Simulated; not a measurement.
## Magnetic state of GdPd from several starts

Aim: find out whether GdPd carries moments, and which collinear order costs least.

Program: an electronic-structure code. Level of theory: PBE with U = 6 eV on Gd f; plane-wave spin-polarised DFT, collinear, PAW, self-consistent single point; PAW set soft_1. Results are calculated unless marked as measured.

## Step 1: The structure

The structure is orthorhombic, space group Cmcm (No. 63). The conventional cell has a = 3.736 Å, b = 10.550 Å, c = 4.548 Å, α = 90.00°, β = 90.00°, γ = 90.00°. Nearest to Gd lie 7 Pd at 2.90 to 3.02 Å. Pd has 2 Pd at 2.90 Å and 7 Gd at 2.90 to 3.02 Å nearest. Farther neighbours are not listed.

## Step 2: Order 1, typed as ferro ++

The first start has every moment pointing the same way.

Input file input.yaml:

```yaml
crystal:
  lattice:
    - [1.868, -5.275, 0.0]
    - [1.868, 5.275, 0.0]
    - [0.0, 0.0, 4.548]
  atoms:
    - { symbol: Gd, position: [0.86, 0.14, 0.25], spin: 7.0 }
    - { symbol: Gd, position: [0.14, 0.86, 0.75], spin: 7.0 }
    - { symbol: Pd, position: [0.585, 0.415, 0.25] }
    - { symbol: Pd, position: [0.415, 0.585, 0.75] }
magnetization:
  spin_polarized: true
kpoints:
  mp_grid: { grid: [10, 10, 10] }
hamiltonian:
  xc: pbe
  hubbard:
    sites: [{ species: Gd, l: f, u_eff: 6.0 }]
    projectors: ortho-atomic
  pseudopotentials: { kind: paw, paw: { folder: soft_1 } }
scf:
  occupations: { method: fermi_dirac, width: 0.05 }
  lower_state_search: "off"
checkpoint:
  write: ground.run
  compress: false
  write_wavefunctions: false
  write_every: 100000
```

Command:

```console
$ dft run input.yaml --threads 4 --pin off --max-ram 8192MiB --backend cpu --events-out ev --progress --plain --runs-dir out
```

Numbers of over 12 decimals in the logs are rounded to 6 here.

The log of the run:

```text
Engine: dft, aarch64-unknown-linux-gnu
Pseudopotentials: kind: paw
Pseudopotential: Gd, paw, valence charge 18, recommended cutoff 420 eV (normal), soft_1/Gd.paw
Pseudopotential: Pd, paw, valence charge 18, recommended cutoff 420 eV (normal), soft_1/Pd.paw
Functional definition: PBE
  parameter kappa = 0.804
  parameter beta = 0.066725
  exchange = pbe_x(kappa = kappa, mu = beta*pi^2/3)
  correlation = pbe_c(beta = beta)
Crystal: 4 atoms, lattice volume = 89.629 Å³
Basis set: ecut = 420 eV, 1745 PW (Γ)
Bands: 52, of which v1, the nominal top of the filled ones, is band 36 counted from 1 (35 counted from 0)
Symmetry: 8 space group operations
Space group: Cmcm (ITA 63), of the structure as read, at distance tolerance 4.5e-5 Å
Magnetic group: BNS 63.457 (UNI 555), of the structure as read, at distance tolerance 4.5e-5 Å
k-points: 186 of 1000
Non-local potential: Gd, projectors of the file, l = 0: 3, l = 1: 2, l = 2: 2, l = 3: 3
Non-local potential: Pd, projectors of the file, l = 0: 2, l = 1: 2, l = 2: 2, l = 3: 1
PAW form: soft (Blöchl's): semilocal exchange-correlation on the pseudo side does not see the compensation charge
PAW one-centre angular grid: Gd, 590 points (default); XC on 64 Gauss nodes
PAW one-centre angular grid: Pd, 590 points (default); XC on 64 Gauss nodes
Initial density: superposition of atomic densities (chi_scale 0.1, normalization cell, long waves kept (reshape's long-wave potential 0.00 eV rms))
Starting moments: Σ|m| = 14 μB on 2 of 4 sites
Initial wavefunctions: pseudopotential atomic-orbital guess
Functional: x = pbe(κ = 0.804, μ = 0.219515), c = pbe(β = 0.066725)
SCF iter   1: F=—  HF=-32647.339984 eV  |F-HF|=—  |Δ(HF+E_count)|=         —  Δρ=4.74e-1 (↑3.58e-1 ↓4.74e-1)  dr2=1.03e3  dr2_m=8.17e0  M=8.003 μB ∫|m|=8.200 μB  β_m=0.30  ethr=3.10e-3  ⟨swp⟩=6.0  Hψ=63249  notcnv=0  defer=4
preconditioner: auto → Kerker (q_TF=auto, 2.631 Å⁻¹)  [metal: Δε(μ)=0.000 eV  Ē_g=10.624 eV  σ=0.050 eV  W_gap=0.00  n_scr=26 (ndim 8)  ℏωp=28.3 eV  f_vac=0.000  D(μ)=43.10/eV (n_scr^D=1226)]
spin=Collinear: Kerker preconditioning applied to the charge; magnetization (m = ρ↑ − ρ↓) channel mixes plain (no charge-response kernel on spin).
SCF iter   2: F=—  HF=-32675.602709 eV  |F-HF|=—  |Δ(HF+E_count)|=    2.83e1  Δρ=6.04e-1 (↑6.04e-1 ↓3.55e-1)  dr2=7.31e2  dr2_m=1.62e1  M=4.771 μB ∫|m|=4.825 μB  β_m=0.30  ethr=3.10e-3  ⟨swp⟩=9.4  Hψ=72286  notcnv=0  defer=1823
SCF iter   3: F=—  HF=-32604.680179 eV  |F-HF|=—  |Δ(HF+E_count)|=    7.09e1  Δρ=3.09e-1 (↑2.68e-1 ↓3.09e-1)  dr2=4.93e0  dr2_m=6.74e1  M=14.822 μB ∫|m|=14.973 μB  β_m=1.00  ethr=3.10e-3  ⟨swp⟩=7.1  Hψ=75059  notcnv=1  defer=1056
SCF iter   4: F=—  HF=-32596.508264 eV  |F-HF|=—  |Δ(HF+E_count)|=    8.17e0  Δρ=4.04e-2 (↑2.10e-2 ↓4.04e-2)  dr2=2.14e0  dr2_m=2.31e-1  M=14.923 μB ∫|m|=15.128 μB  β_m=1.00  ethr=3.10e-3  ⟨swp⟩=3.4  Hψ=44628  notcnv=0  defer=1140
SCF iter   5: F=—  HF=-32605.334189 eV  |F-HF|=—  |Δ(HF+E_count)|=    8.83e0  Δρ=1.22e-2 (↑1.11e-2 ↓1.22e-2)  dr2=4.47e-1  dr2_m=9.98e-4  M=14.838 μB ∫|m|=15.089 μB  β_m=0.30  ethr=2.97e-3  ⟨swp⟩=2.9  Hψ=37946  notcnv=0  defer=1137
Mixer restart at iter 5: flushing history
spin-set hold released at iteration 5 (site moments contracting): the magnetisation degrees of freedom join the quasi-Newton model from the next iteration; the mixer history was flushed
SCF iter   6: F=—  HF=-32609.946206 eV  |F-HF|=—  |Δ(HF+E_count)|=    4.61e0  Δρ=7.22e-3 (↑7.03e-3 ↓7.22e-3)  dr2=1.83e-1  dr2_m=7.92e-4  M=14.802 μB ∫|m|=15.047 μB  β_m=0.65  ethr=6.21e-4  ⟨swp⟩=2.7  Hψ=38393  notcnv=0  defer=1141
SCF iter   7: F=—  HF=-32614.237413 eV  |F-HF|=—  |Δ(HF+E_count)|=    4.29e0  Δρ=7.09e-3 (↑7.09e-3 ↓3.49e-3)  dr2=7.15e-2  dr2_m=9.33e-3  M=14.672 μB ∫|m|=14.914 μB  β_m=0.56  ethr=2.54e-4  ⟨swp⟩=5.5  Hψ=53451  notcnv=0  defer=1211
SCF iter   8: F=—  HF=-32614.206644 eV  |F-HF|=—  |Δ(HF+E_count)|=   3.08e-2  Δρ=2.12e-3 (↑2.12e-3 ↓1.47e-3)  dr2=9.20e-3  dr2_m=1.50e-3  M=14.676 μB ∫|m|=14.910 μB  β_m=0.78  ethr=9.93e-5  ⟨swp⟩=4.0  Hψ=44858  notcnv=0  defer=1105
SCF iter   9: F=—  HF=-32614.205571 eV  |F-HF|=—  |Δ(HF+E_count)|=   1.07e-3  Δρ=7.15e-4 (↑6.31e-4 ↓7.15e-4)  dr2=2.01e-3  dr2_m=9.44e-5  M=14.663 μB ∫|m|=14.893 μB  β_m=0.89  ethr=1.28e-5  ⟨swp⟩=3.2  Hψ=33940  notcnv=0  defer=1093
SCF iter  10: F=—  HF=-32614.205475 eV  |F-HF|=—  |Δ(HF+E_count)|=   9.60e-5  Δρ=1.94e-4 (↑1.94e-4 ↓1.80e-4)  dr2=1.74e-4  dr2_m=2.99e-6  M=14.653 μB ∫|m|=14.878 μB  β_m=0.95  ethr=2.79e-6  ⟨swp⟩=2.6  Hψ=33261  notcnv=0  defer=1092
SCF iter  11: F=—  HF=-32614.205509 eV  |F-HF|=—  |Δ(HF+E_count)|=   3.42e-5  Δρ=2.72e-4 (↑2.72e-4 ↓2.61e-4)  dr2=3.17e-4  dr2_m=1.45e-6  M=14.650 μB ∫|m|=14.875 μB  β_m=0.76  ethr=2.42e-7  ⟨swp⟩=2.4  Hψ=36193  notcnv=0  defer=1093
SCF iter  12: F=—  HF=-32614.205452 eV  |F-HF|=—  |Δ(HF+E_count)|=   5.70e-5  Δρ=3.31e-5 (↑2.45e-5 ↓3.31e-5)  dr2=4.21e-6  dr2_m=1.91e-7  M=14.648 μB ∫|m|=14.872 μB  β_m=0.88  ethr=2.42e-7  ⟨swp⟩=2.2  Hψ=28379  notcnv=0  defer=1090
SCF iter  13: F=—  HF=-32614.205457 eV  |F-HF|=—  |Δ(HF+E_count)|=   4.76e-6  Δρ=1.09e-5 (↑6.11e-6 ↓1.09e-5)  dr2=4.09e-7  dr2_m=1.76e-8  M=14.647 μB ∫|m|=14.871 μB  β_m=0.94  ethr=5.85e-9  ⟨swp⟩=2.0  Hψ=29635  notcnv=0  defer=1091
SCF iter  14: F=-32614.205457 eV  HF=-32614.205457 eV  |F-HF|=4.34e-9  |Δ(HF+E_count)|=   1.99e-8  Δρ=2.25e-6 (↑2.18e-6 ↓2.25e-6)  dr2=2.22e-8  dr2_m=2.56e-10  M=14.647 μB ∫|m|=14.870 μB  ethr=1.39e-10  ⟨swp⟩=11.3  Hψ=84766  notcnv=0
SCF 1 converged in 14 iterations: F = -32614.205457 eV  dr2 = 2.22e-8
  greatest PAW one-centre occupation: 0.999 electrons in one spin orbital (limit 2), on the Pd atom at site 3 (counted from 0), in its partial waves of l = 0
SCF converged after 14 iterations
Magnetization: 14.6470 μB (43.3235 up, 28.6765 down)
Absolute magnetization: 14.8706 μB (∫|ρ↑−ρ↓|, with the PAW one-centre terms)
Spin contamination: 0.0288 ħ² per cell (⟨S²⟩ above its minimum at these occupations)
Per-site moments (μB) at R_I (Å): [(7.099080, 1.196765625), (7.099080, 1.196765625), (-0.039193, 1.194664), (-0.039193, 1.194664)]
Free energy (F): -32614.205457 eV
Harris-Foulkes:  -32614.205457 eV  (|F-HF|=4.34e-9)
Internal energy: -32614.182614 eV  (E = F + TS)
E sigma→0 (E₀):  -32614.194036 eV
Entropy (-TS):   -0.022843 eV (-5.711 meV/atom)
Fermi energy:    15.849524 eV
--- Per-component energies (eV) ---
  E_band       = -433.779852
  E_kinetic    = 1620.245096
  E_local      = -8638.106164  (includes V_loc(G=0)·N_el)
  E_nonlocal   = 1631.927493
  E_hartree    = 3541.074124
  E_xc         = -713.639407
  E_vxc        = -789.752547  (∫ρ·V_xc dr)
  E_hubbard    = 0.210973  (on-site DFT+U / exact-exchange correction)
  E_vhub       = -41.709700  (the Hubbard potential's part of the band-sum identity)
  E_paw        = -20636.157541  (= ΣΔE_a)
  E_vpaw       = -1298.536525  (= ΣTr[D̂ρ^β])
  E_aug_tail   = 0.000462  (compensation charges beyond the density's cutoff)
  E_ewald      = -9419.737650
  E_smearing   = -0.022843  (= −TS)
  E_closure    = 0.000000  (closes the sum)
  Σ components = -32614.205457   (vs F -32614.205457, Δ=0.00e0)
Occupation matrices written to <dir>
```

Run time: 43 s. Hardware: 4 threads of Arm Neoverse V2, shared host; peak memory 1.5 GiB.

In the SCF lines HF is the Harris–Foulkes energy and dr2 the Hartree energy of the density residual, in eV; the loop may stop once dr2 is under the threshold and the program's other checks hold. Hψ counts applications of the Hamiltonian.

Site moment by atom:

```csv
atom,site moment (μB)
Gd1,7.10
Gd2,7.10
Pd3,-0.04
Pd4,-0.04
```

The run ends ferromagnetic, with moments up to 7.10 μB.

## Step 3: Run 2 (antiferro q=(1/2,1/2,1/2) +−+−)

Wavevectors q are in fractions of the reciprocal vectors of the first cell as typed.

Now an order with opposed moments, at the same cutoff and smearing.

This order needs a doubled cell of 8 atoms.

input.yaml, the sections that differ from step 2:

```yaml
crystal:
  lattice:
    - [3.736, -10.55, 0.0]
    - [3.736, 0.0, 0.0]
    - [1.868, -5.275, 4.548]
  atoms:
    - { symbol: Gd, position: [0.235, 0.14, 0.25], spin: 7.0 }
    - { symbol: Gd, position: [0.735, 0.14, 0.25], spin: -7.0 }
    - { symbol: Gd, position: [0.265, 0.86, 0.75], spin: 7.0 }
    - { symbol: Gd, position: [0.765, 0.86, 0.75], spin: -7.0 }
    - { symbol: Pd, position: [0.96, 0.415, 0.25] }
    - { symbol: Pd, position: [0.46, 0.415, 0.25] }
    - { symbol: Pd, position: [0.54, 0.585, 0.75] }
    - { symbol: Pd, position: [0.04, 0.585, 0.75] }
kpoints:
  mp_grid: { grid: [5, 10, 10] }
# magnetization, hamiltonian, scf, checkpoint: as in step 2
```

The log of the run:

```text
[...]
Crystal: 8 atoms, lattice volume = 179.259 Å³
Basis set: ecut = 420 eV, 3485 PW (Γ)
Bands: 104, of which v1, the nominal top of the filled ones, is band 72 counted from 1 (71 counted from 0)
Symmetry: 4 space group operations
[...]
k-points: 141 of 500
[...]
Starting moments: Σ|m| = 28 μB on 4 of 8 sites
Starting magnetic order: antiferromagnet; a translation exchanges its spin sublattices: spin-degenerate at every k-point
[...]
the translation (0.5, 0, 0) carries every atom to within crystal.symmetry.tolerance of an atom of its element with the starting moment reversed, but both spin channels are solved: the dense FFT box has an odd point count along it
SCF iter   1: F=—  HF=-65295.071861 eV  |F-HF|=—  |Δ(HF+E_count)|=         —  Δρ=4.26e-1 (↑4.26e-1 ↓4.26e-1)  dr2=2.09e3  dr2_m=1.80e1  M=0.000 μB ∫|m|=15.876 μB  β_m=0.30  ethr=3.10e-3  ⟨swp⟩=5.7  Hψ=94691  notcnv=0  defer=1819
[...]
SCF iter  14: F=-65228.389641 eV  HF=-65228.389641 eV  |F-HF|=5.40e-9  |Δ(HF+E_count)|=   7.80e-8  Δρ=2.18e-6 (↑2.18e-6 ↓2.17e-6)  dr2=3.42e-8  dr2_m=2.57e-10  M=0.000 μB ∫|m|=29.237 μB  ethr=6.94e-11  ⟨swp⟩=12.5  Hψ=163722  notcnv=0
SCF 1 converged in 14 iterations: F = -65228.389641 eV  dr2 = 3.42e-8
[...]
SCF converged after 14 iterations
Magnetization: 0.0000 μB (72.0000 up, 72.0000 down)
Absolute magnetization: 29.2497 μB (∫|ρ↑−ρ↓|, with the PAW one-centre terms)
[...]
Per-site moments (μB) at R_I (Å): [(7.077536, 1.196766), (-7.077536, 1.196766), (7.077536, 1.196766), (-7.077536, 1.196765625), (-0.00470436, 1.194664), (0.00470439, 1.194664), (-0.00470436, 1.194664), (0.00470439, 1.194664)]
Free energy (F): -65228.389641 eV
[...]
Internal energy: -65228.351175 eV  (E = F + TS)
E sigma→0 (E₀):  -65228.370408 eV
Entropy (-TS):   -0.038466 eV (-4.808 meV/atom)
Fermi energy:    15.831059 eV
[...]
Occupation matrices written to <dir>
```

Elapsed: 2.4 min, on 4 threads; peak memory 4 GiB.

Site moment by atom:

| atom | site moment (μB) |
| --- | --- |
| Gd1 | 7.08 |
| Gd2 | -7.08 |
| Gd3 | 7.08 |
| Gd4 | -7.08 |
| Pd5 | 0.00 |
| Pd6 | 0.00 |
| Pd7 | 0.00 |
| Pd8 | 0.00 |

The run ends antiferromagnetic, with moments up to 7.08 μB, 2.66 meV an atom above the first run in free energy.

## Step 4: Start 3: antiferro q=(0,1/2,0) +−−+

A self-consistent run from these starting moments shows which magnetic state they lead to.

This order needs a doubled cell of 8 atoms.

This run holds the same structure in another cell (a 11.192 → 5.596 Å, b 3.736 → 11.192 Å, c 7.211 → 4.548 Å, α 75.0 → 90.0°, β 39.1 → 90.0°, γ 70.5 → 141.0°).

input.yaml, the sections that differ from step 3:

```yaml
crystal:
  lattice:
    - [1.868, -5.275, 0.0]
    - [3.736, 10.55, 0.0]
    - [0.0, 0.0, 4.548]
  atoms:
    - { symbol: Gd, position: [0.86, 0.07, 0.25], spin: 7.0 }
    - { symbol: Gd, position: [0.86, 0.57, 0.25], spin: -7.0 }
    - { symbol: Gd, position: [0.14, 0.43, 0.75], spin: -7.0 }
    - { symbol: Gd, position: [0.14, 0.93, 0.75], spin: 7.0 }
    - { symbol: Pd, position: [0.585, 0.2075, 0.25] }
    - { symbol: Pd, position: [0.585, 0.7075, 0.25] }
    - { symbol: Pd, position: [0.415, 0.2925, 0.75] }
    - { symbol: Pd, position: [0.415, 0.7925, 0.75] }
kpoints:
  mp_grid: { grid: [10, 5, 10] }
# magnetization, hamiltonian, scf, checkpoint: as in step 3
```

The log of the run:

```text
[...]
Crystal: 8 atoms, lattice volume = 179.259 Å³
Basis set: ecut = 420 eV, 3497 PW (Γ)
Bands: 104, of which v1, the nominal top of the filled ones, is band 72 counted from 1 (71 counted from 0)
Symmetry: 4 space group operations
[...]
k-points: 156 of 500
[...]
Starting moments: Σ|m| = 28 μB on 4 of 8 sites
[...]
Per-site moments (μB) at R_I (Å): [(7.072428, 1.196765625), (-7.072427, 1.196766), (-7.072427, 1.196765625), (7.072428, 1.196766), (-0.00957181, 1.194664), (0.00957179, 1.194664), (0.00957179, 1.194664), (-0.00957181, 1.194664)]
Free energy (F): -65228.380194 eV
[...]
Internal energy: -65228.341960 eV  (E = F + TS)
E sigma→0 (E₀):  -65228.361077 eV
Entropy (-TS):   -0.038234 eV (-4.779 meV/atom)
Fermi energy:    15.842991 eV
[...]
Occupation matrices written to <dir>
[key lines of the parts left out:]
SCF converged after 14 iterations
Magnetization: 0.0000 μB (72.0000 up, 72.0000 down)
```

The job ended after 2.5 min (4 threads; peak memory 4.3 GiB).

Site moment by atom:

| atom | site moment (μB) |
| --- | --- |
| Gd1 | 7.07 |
| Gd2 | -7.07 |
| Gd3 | -7.07 |
| Gd4 | 7.07 |
| Pd5 | -0.01 |
| Pd6 | 0.01 |
| Pd7 | 0.01 |
| Pd8 | -0.01 |

The run ends antiferromagnetic, with moments up to 7.07 μB, 3.84 meV an atom above the first run in free energy.

## Step 5: Order 4, typed as antiferro +−

The density is converged from the given moments; the state reached depends on that start.

input.yaml, the sections that differ from step 4:

```yaml
crystal:
  lattice:
    - [1.868, -5.275, 0.0]
    - [1.868, 5.275, 0.0]
    - [0.0, 0.0, 4.548]
  atoms:
    - { symbol: Gd, position: [0.86, 0.14, 0.25], spin: 7.0 }
    - { symbol: Gd, position: [0.14, 0.86, 0.75], spin: -7.0 }
    - { symbol: Pd, position: [0.585, 0.415, 0.25] }
    - { symbol: Pd, position: [0.415, 0.585, 0.75] }
kpoints:
  mp_grid: { grid: [10, 10, 10] }
# magnetization, hamiltonian, scf, checkpoint: as in step 4
```

The log of the run:

```text
[...]
Crystal: 4 atoms, lattice volume = 89.629 Å³
Basis set: ecut = 420 eV, 1745 PW (Γ)
Bands: 52, of which v1, the nominal top of the filled ones, is band 36 counted from 1 (35 counted from 0)
Symmetry: 4 space group operations
[...]
k-points: 186 of 1000 (time reversal used)
[...]
Starting moments: Σ|m| = 14 μB on 2 of 4 sites
[...]
Per-site moments (μB) at R_I (Å): [(7.075445, 1.196765625), (-7.075445, 1.196765625), (0.00646719, 1.194664), (-0.00646719, 1.194664)]
Free energy (F): -32614.193024 eV
[...]
Internal energy: -32614.173571 eV  (E = F + TS)
E sigma→0 (E₀):  -32614.183298 eV
Entropy (-TS):   -0.019453 eV (-4.863 meV/atom)
Fermi energy:    15.822088 eV
[...]
Occupation matrices written to <dir>
[key lines of the parts left out:]
SCF converged after 14 iterations
Magnetization: 0.0000 μB (36.0000 up, 36.0000 down)
```

Wall time 69 s (4 threads); peak memory 1.6 GiB.

The run ends antiferromagnetic, with moments up to 7.08 μB, 3.11 meV an atom above the first run in free energy.

[end of part 1 of 2]

[Logs and program files are shortened in this print: banners, set-up blocks, solver, clock and traceback lines can be left out without a mark of their own.]

[Logs are printed without paths, hosts, clocks, repeated set-up lines and the standing remarks that a program may print on its own settings, such as how far it seeks lower states.]

[Hosts, paths, dates, database ids (printed as entryN), source tags and the programs' standing remarks are cut or masked in the printed files.]

[Where a cell is said to come from a database of computed structures, the database is the Materials Project.]
